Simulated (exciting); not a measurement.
**Electron–core-hole interaction in the F K spectrum of MgF2**

How far do the exchange and direct terms reshape the F K edge of MgF2?

Program: exciting sodium. Level of theory: X-ray absorption, core-level Bethe-Salpeter equation, exchange and statically screened direct term, Tamm-Dancoff, all-electron LAPW+lo LDA. Results are calculated unless marked as measured.

**1. The structure**

Symmetry: Pa-3, No. 205, cubic system. Conventional cell: a = 4.761 Å, b = 4.761 Å, c = 4.761 Å, α = 90.00°, β = 90.00°, γ = 90.00°. Nearest to Mg lie 6 F at 1.95 Å. F has 3 Mg at 1.95 Å nearest. Farther neighbours and most contacts between anions are not listed.

Coordinates:

```cif
data_structure
_symmetry_space_group_name_H-M 'Pa-3'
_symmetry_Int_Tables_number 205
_cell_length_a 4.7615
_cell_length_b 4.7615
_cell_length_c 4.7615
_cell_angle_alpha 90.000
_cell_angle_beta 90.000
_cell_angle_gamma 90.000
_cell_volume 107.95
loop_
_atom_site_label
_atom_site_type_symbol
_atom_site_symmetry_multiplicity
_atom_site_Wyckoff_symbol
_atom_site_fract_x
_atom_site_fract_y
_atom_site_fract_z
_atom_site_occupancy
Mg1 Mg 4 a 0.00000 0.50000 0.50000 1
F1 F 8 c 0.34510 0.15490 0.84510 1
```

Differences between curves are given as r.m.s. difference over r.m.s. height.

**2. The self-consistent potential**

The species files are the program's own, with muffin-tin radii set in the input.

The input, input.xml:

```
<input>
  <title>MgF2</title>
  <structure speciespath="." autormt="false" epslat="1.0e-5">
    <crystal>
      <basevect>8.9979309408 0.0000000000 0.0000000000</basevect>
      <basevect>0.0000000000 8.9979309408 0.0000000000</basevect>
      <basevect>0.0000000000 0.0000000000 8.9979309408</basevect>
    </crystal>
    <species speciesfile="Mg.xml" rmt="2.068">
      <atom coord="0.0000000000 0.5000000000 0.5000000000"/>
      <atom coord="0.5000000000 0.5000000000 0.0000000000"/>
      <atom coord="0.5000000000 0.0000000000 0.5000000000"/>
      <atom coord="0.0000000000 0.0000000000 0.0000000000"/>
    </species>
    <species speciesfile="F.xml" rmt="1.499">
      <atom coord="0.3451000000 0.1549000000 0.8451000000"/>
      <atom coord="0.1549000000 0.8451000000 0.3451000000"/>
      <atom coord="0.8451000000 0.3451000000 0.1549000000"/>
      <atom coord="0.6549000000 0.6549000000 0.6549000000"/>
      <atom coord="0.6549000000 0.8451000000 0.1549000000"/>
      <atom coord="0.8451000000 0.1549000000 0.6549000000"/>
      <atom coord="0.1549000000 0.6549000000 0.8451000000"/>
      <atom coord="0.3451000000 0.3451000000 0.3451000000"/>
    </species>
  </structure>
  <groundstate do="fromscratch" xctype="LDA_PW" ngridk="3 3 3" rgkmax="6.5" gmaxvr="14" nempty="8" swidth="0.001" maxscl="100" epsengy="1e-5"/>
</input>
```

Command:

```console
$ OMP_NUM_THREADS=1 mpirun -n 2 exciting
```

Numbers of over 12 decimals in the logs are rounded to 6 here.

The program printed:

```text
EXCITING SODIUM started
********************************************************************************
* Ground-state run starting from atomic densities                              *
********************************************************************************
+ Starting initialization                                                      +
[... lattice and species ...]
 Spin treatment                             :    spin-unpolarised
 Number of Bravais lattice symmetries       :      48
[...]
+ Self-consistent loop stopped                                                 +
 STATE.OUT is written
********************************************************************************
* Groundstate module stopped                                                   *
********************************************************************************
 Total time spent (seconds)                 :       103.92
- CAUTION! Warnings have been written in file WARNING.OUT !                    -
| EXCITING SODIUM stopped                                                      =
[key lines of the parts left out:]
Total energy                               :     -1593.83670591
Fermi energy                               :         0.17108696
```

It took 1.8 min on 2 MPI ranks of Arm Neoverse V2, shared host.

The warnings file holds hints only, no warning.

The mesh shows a gap of 7.60 eV. Core levels (Dirac, from the valence top):

```tsv
atom	level	energy (eV)
Mg	1s1/2	-1243.7
F	1s1/2	-647.0
```

**3. A richer basis for the empty states**

Each species file gets more local orbitals, built from u and its energy derivative at 0.15 Ha and u at 0.9 Ha.

input.xml is that of step 2.

The input, SPECIES.xml, added lines:

```
<lo l="L">  <!-- L = 0, 1, 2 -->
  <wf matchingOrder="0" trialEnergy="0.1500" searchE="false"/>
  <wf matchingOrder="1" trialEnergy="0.1500" searchE="false"/>
  <wf matchingOrder="0" trialEnergy="0.9000" searchE="false"/>
</lo>
```

Command:

```console
$ OMP_NUM_THREADS=1 mpirun -n 2 exciting
```

The program printed:

```text
EXCITING SODIUM started
********************************************************************************
* Ground-state run starting from atomic densities                              *
********************************************************************************
+ Starting initialization                                                      +
[... lattice and species ...]
 Spin treatment                             :    spin-unpolarised
 Number of Bravais lattice symmetries       :      48
[...]
+ Self-consistent loop stopped                                                 +
 STATE.OUT is written
********************************************************************************
* Groundstate module stopped                                                   *
********************************************************************************
 Total time spent (seconds)                 :        94.76
- CAUTION! Warnings have been written in file WARNING.OUT !                    -
| EXCITING SODIUM stopped                                                      =
[key lines of the parts left out:]
Total energy                               :     -1593.84105171
Fermi energy                               :         0.17174351
```

Run time: 96 s. Hardware: 2 MPI ranks.

Against the first ground state the total energy moves by -10 meV an atom and the gap by -0.01 eV.

**4. Screening, kernels and BSE for F atom 5**

The absorber has 3 Mg at 1.95 Å (trigonal planar, site symmetry 3).

Edit input.xml of step 3 so:

```diff
@@ -25,3 +25,20 @@
   </structure>
-  <groundstate do="fromscratch" xctype="LDA_PW" ngridk="3 3 3" rgkmax="6.5" gmaxvr="14" nempty="8" swidth="0.001" maxscl="100" epsengy="1e-5"/>
+  <groundstate do="skip" xctype="LDA_PW" ngridk="3 3 3" rgkmax="6.5" gmaxvr="14" nempty="8" swidth="0.001" maxscl="100" epsengy="1e-5"/>
+  <xs xstype="BSE" ngridk="3 3 3" ngridq="3 3 3" vkloff="0.097 0.273 0.493" rgkmax="6.5" nempty="41" gqmax="3" lmaxapwwf="5" lmaxemat="2" broad="0.01654" tevout="true">
+    <energywindow intv="23.610 25.227" points="439"/>
+    <screening screentype="full" nempty="68"/>
+    <BSE xas="true" xasspecies="2" xasatom="1" xasedge="K" bsetype="singlet" nstlxas="1 37"/>
+    <qpointset>
+      <qpoint>0 0 0</qpoint>
+    </qpointset>
+    <plan>
+      <doonly task="xsgeneigvec"/>
+      <doonly task="writepmatxs"/>
+      <doonly task="scrgeneigvec"/>
+      <doonly task="scrwritepmat"/>
+      <doonly task="screen"/>
+      <doonly task="scrcoulint"/>
+      <doonly task="exccoulint"/>
+    </plan>
+  </xs>
 </input>
```

The input, input.xml for the last start (plan only):

```
  <plan>
    <doonly task="bse"/>
  </plan>
```

Command:

```console
$ OMP_NUM_THREADS=1 mpirun -n 2 exciting
$ OMP_NUM_THREADS=2 exciting
```

The program printed:

```text
| EXCITING SODIUM started for task xsgeneigvec ( 301)                          =
One-shot GS runs for BSE calculations
One-shot GS runs for k+qmt/2 grids
Info(xsgeneigvec): Generating eigenvectors for Q-point      1
Info(xsgeneigvec): Generation of eigenvectors finished
| EXCITING SODIUM started for task writepmatxs ( 320)                          =
Info(writepmatxs): Momentum matrix elements finished
| EXCITING SODIUM started for task scrgeneigvec ( 401)                         =
One-shot GS runs for BSE calculations
One-shot GS runs for k+qmt/2 grids
[...]
Info(setup_bse_block): Setting up RR part of hamiltonian
Info(setup_bse_block): Singlet spin state
Info(bse): Diagonalizing RR Hamiltonian (TDA)
Info(bse): Invoking Lapack routine ZHEEVR
      1998 eigen solutions found in the interval:
         i1=       1 i2=    1998
Info(bse): Writing excition energies and oscillator strengths to text file.
Info(makespectrum_dist): Making spectrum using formula for coupling with time reversed AR basis.
Info(makespectrum_dist): Using formalism for vanishing momentum transfer.
Info(writederived): Writing quantities derived from the macroscopic dielectric function.
Info(bselauncher): Spectrum finished for iqmt=  1
Info(bselauncher): All done for BSE type singlet
```

It took 24 min on 2 MPI ranks.

Wall time by task: xsgeneigvec 42 s, writepmatxs 11 s, scrgeneigvec 43 s, scrwritepmat 10 s, screen 4.1 min, scrcoulint 7 min, exccoulint 11 min, bse 6.8 s.

The F K spectrum of F atom 5 (energy from the Kohn–Sham onset, core level to the lowest empty state found on the meshes used, 654.46 eV; the ground-state mesh sets it, and the shifted mesh has its lowest transition 0.45 eV above it; Im ε scaled to the maximum of the singlet run; cut below the end of the band set):

```tsv
E (eV)	Im ε
-4.5	0.02
-4.0	0.03
-3.5	0.03
-3.0	0.04
-2.5	0.06
-2.0	0.08
-1.5	0.13
-1.0	0.26
-0.5	0.54
0.0	0.85
0.5	0.97
1.0	0.95
1.5	0.96
2.0	0.80
2.5	0.73
3.0	0.66
3.5	0.57
4.0	0.49
4.5	0.48
5.0	0.45
5.5	0.41
6.0	0.39
6.5	0.35
7.0	0.31
7.5	0.26
8.0	0.21
8.5	0.19
9.0	0.17
9.5	0.16
10.0	0.15
10.5	0.12
11.0	0.10
11.5	0.09
12.0	0.08
12.5	0.07
13.0	0.08
13.5	0.10
14.0	0.11
14.5	0.10
15.0	0.11
15.5	0.11
16.0	0.12
16.5	0.13
17.0	0.13
```

Maxima (height): 0.5 eV (0.98) and 1.3 eV (1.00).

The Hamiltonian has 1998 rows. The lowest groups of eigenvalues and the brightest ones, on the scale above (the program counts from the shifted mesh's onset, 0.45 eV higher). Core spinors bring spin-forbidden partners, so dark means forbidden by spin or by symmetry, and the shifted mesh splits states that symmetry would keep together:

```tsv
energy (eV)	states within 10 meV	relative strength
-1.772	2	0.0077
-0.675	2	0.27
-0.504	2	0.32
-0.197	2	0.73
-0.091	2	0.25
0.007	1	dark
0.018	1	0.93
0.435	2	0.75
0.556	2	0.53
0.573	2	0.56
1.294	2	0.71
1.330	1	1.00
```

**5. Independent particles**

Edit input.xml of step 4 so:

```diff
@@ -29,3 +29,3 @@
     <screening screentype="full" nempty="68"/>
-    <BSE xas="true" xasspecies="2" xasatom="1" xasedge="K" bsetype="singlet" nstlxas="1 37"/>
+    <BSE xas="true" xasspecies="2" xasatom="1" xasedge="K" bsetype="IP" nstlxas="1 37"/>
     <qpointset>
@@ -34,9 +34,3 @@
     <plan>
-      <doonly task="xsgeneigvec"/>
-      <doonly task="writepmatxs"/>
-      <doonly task="scrgeneigvec"/>
-      <doonly task="scrwritepmat"/>
-      <doonly task="screen"/>
-      <doonly task="scrcoulint"/>
-      <doonly task="exccoulint"/>
+      <doonly task="bse"/>
     </plan>
```

Command:

```console
$ OMP_NUM_THREADS=2 exciting
```

The program printed:

```text
| EXCITING SODIUM started for task bse ( 445)                                  =
Info(bselauncher): Init time:    0.540885
Info(bselauncher): Setting up and diagonalizing BSE Hamiltonian.
Info(bselauncher): Using momentum transfer vectors from list :   1 to  1
Info(bselauncher): Distributing qmt-points over   1 processes.
Info(bselauncher): BSE type: IP
Info(bselauncher): Momentum transfer list index: iqmt=  1
Info(bselauncher): Momentum transfer: vqmtl=   0.000   0.000   0.000
Info(bse): Inspecting occupations...
Info(setranges_modxs): Number of non-reduced k-points:       27
[...]
highest unoccupied state:  85
  Opening gap with a scissor of:      0.000/H      0.000/eV
Info(select_transitions): Number of participating transitions:    1998
Info(bse): Selecting transitions...
Info(bse):bsegap (eV):   654.906115
Info(bse): IP requested, nothing much to do
Info(bse): Writing excition energies and oscillator strengths to text file.
Info(makespectrum_dist): Making spectrum using formula for coupling with time reversed AR basis.
Info(makespectrum_dist): Using formalism for vanishing momentum transfer.
Info(writederived): Writing quantities derived from the macroscopic dielectric function.
Info(bselauncher): Spectrum finished for iqmt=  1
Info(bselauncher): All done for BSE type IP
```

Wall time 1.5 s (2 threads).

Maxima (height): 6.9 eV (0.65), 8.3 eV (0.73), 11.5 eV (0.47) and 15.5 eV (0.19). The spectrum differs from the singlet run by 97 % r.m.s. Moving the earlier curve by +6.2 eV leaves 29 %. The highest maximum lies at 8.3 eV (0.73), against 1.3 eV (1.00).

**6. Exchange alone**

Edit input.xml of step 5 so:

```diff
@@ -29,3 +29,3 @@
     <screening screentype="full" nempty="68"/>
-    <BSE xas="true" xasspecies="2" xasatom="1" xasedge="K" bsetype="IP" nstlxas="1 37"/>
+    <BSE xas="true" xasspecies="2" xasatom="1" xasedge="K" bsetype="RPA" nstlxas="1 37"/>
     <qpointset>
```

Command:

```console
$ OMP_NUM_THREADS=2 exciting
```

The program printed:

```text
| EXCITING SODIUM started for task bse ( 445)                                  =
Info(bselauncher): Init time:    0.546851
Info(bselauncher): Setting up and diagonalizing BSE Hamiltonian.
Info(bselauncher): Using momentum transfer vectors from list :   1 to  1
Info(bselauncher): Distributing qmt-points over   1 processes.
Info(bselauncher): BSE type: RPA
Info(bselauncher): Momentum transfer list index: iqmt=  1
Info(bselauncher): Momentum transfer: vqmtl=   0.000   0.000   0.000
Info(bse): Inspecting occupations...
Info(setranges_modxs): Number of non-reduced k-points:       27
[...]
Info(setup_bse_block): Setting up RR part of hamiltonian
Info(setup_bse_block): Using RPA approximation
Info(bse): Diagonalizing RR Hamiltonian (TDA)
Info(bse): Invoking Lapack routine ZHEEVR
      1998 eigen solutions found in the interval:
         i1=       1 i2=    1998
Info(bse): Writing excition energies and oscillator strengths to text file.
Info(makespectrum_dist): Making spectrum using formula for coupling with time reversed AR basis.
Info(makespectrum_dist): Using formalism for vanishing momentum transfer.
Info(writederived): Writing quantities derived from the macroscopic dielectric function.
Info(bselauncher): Spectrum finished for iqmt=  1
Info(bselauncher): All done for BSE type RPA
```

It took 7.5 s on 2 threads.

Maxima (height): 6.9 eV (0.64), 8.4 eV (0.73), 11.5 eV (0.47) and 15.5 eV (0.19). Against the independent-particle run the r.m.s. difference is 2 %.

**7. Direct term alone**

Edit input.xml of step 6 so:

```diff
@@ -29,3 +29,3 @@
     <screening screentype="full" nempty="68"/>
-    <BSE xas="true" xasspecies="2" xasatom="1" xasedge="K" bsetype="RPA" nstlxas="1 37"/>
+    <BSE xas="true" xasspecies="2" xasatom="1" xasedge="K" bsetype="triplet" nstlxas="1 37"/>
     <qpointset>
```

Command:

```console
$ OMP_NUM_THREADS=2 exciting
```

The program printed:

```text
| EXCITING SODIUM started for task bse ( 445)                                  =
Info(bselauncher): Init time:    0.546353
Info(bselauncher): Setting up and diagonalizing BSE Hamiltonian.
Info(bselauncher): Using momentum transfer vectors from list :   1 to  1
Info(bselauncher): Distributing qmt-points over   1 processes.
Info(bselauncher): BSE type: triplet
Info(bselauncher): Momentum transfer list index: iqmt=  1
Info(bselauncher): Momentum transfer: vqmtl=   0.000   0.000   0.000
Info(bse): Inspecting occupations...
[...]
Info(setup_bse_block): Setting up RR part of hamiltonian
Info(setup_bse_block): Triplet spin state
Info(bse): Diagonalizing RR Hamiltonian (TDA)
Info(bse): Invoking Lapack routine ZHEEVR
      1998 eigen solutions found in the interval:
         i1=       1 i2=    1998
Info(bse): Writing excition energies and oscillator strengths to text file.
Info(makespectrum_dist): Making spectrum using formula for coupling with time reversed AR basis.
Info(makespectrum_dist): Using formalism for vanishing momentum transfer.
Info(writederived): Writing quantities derived from the macroscopic dielectric function.
Info(bselauncher): Spectrum finished for iqmt=  1
Info(bselauncher): All done for BSE type triplet
```

It took 7.5 s on 2 threads.

Maxima (height): 0.5 eV (1.01) and 1.3 eV (1.01). The spectrum differs from the singlet run by 3 % r.m.s.

[end of part 1 of 2]

[Banner, clock and machine lines of the logs are left out without a mark of their own.]

[Logs are printed without paths, hosts, clocks, repeated set-up lines and the standing remarks that a program may print on its own settings, such as how far it seeks lower states.]

[Hosts, paths, dates, database ids (printed as entryN), source tags and the programs' standing remarks are cut or masked in the printed files.]
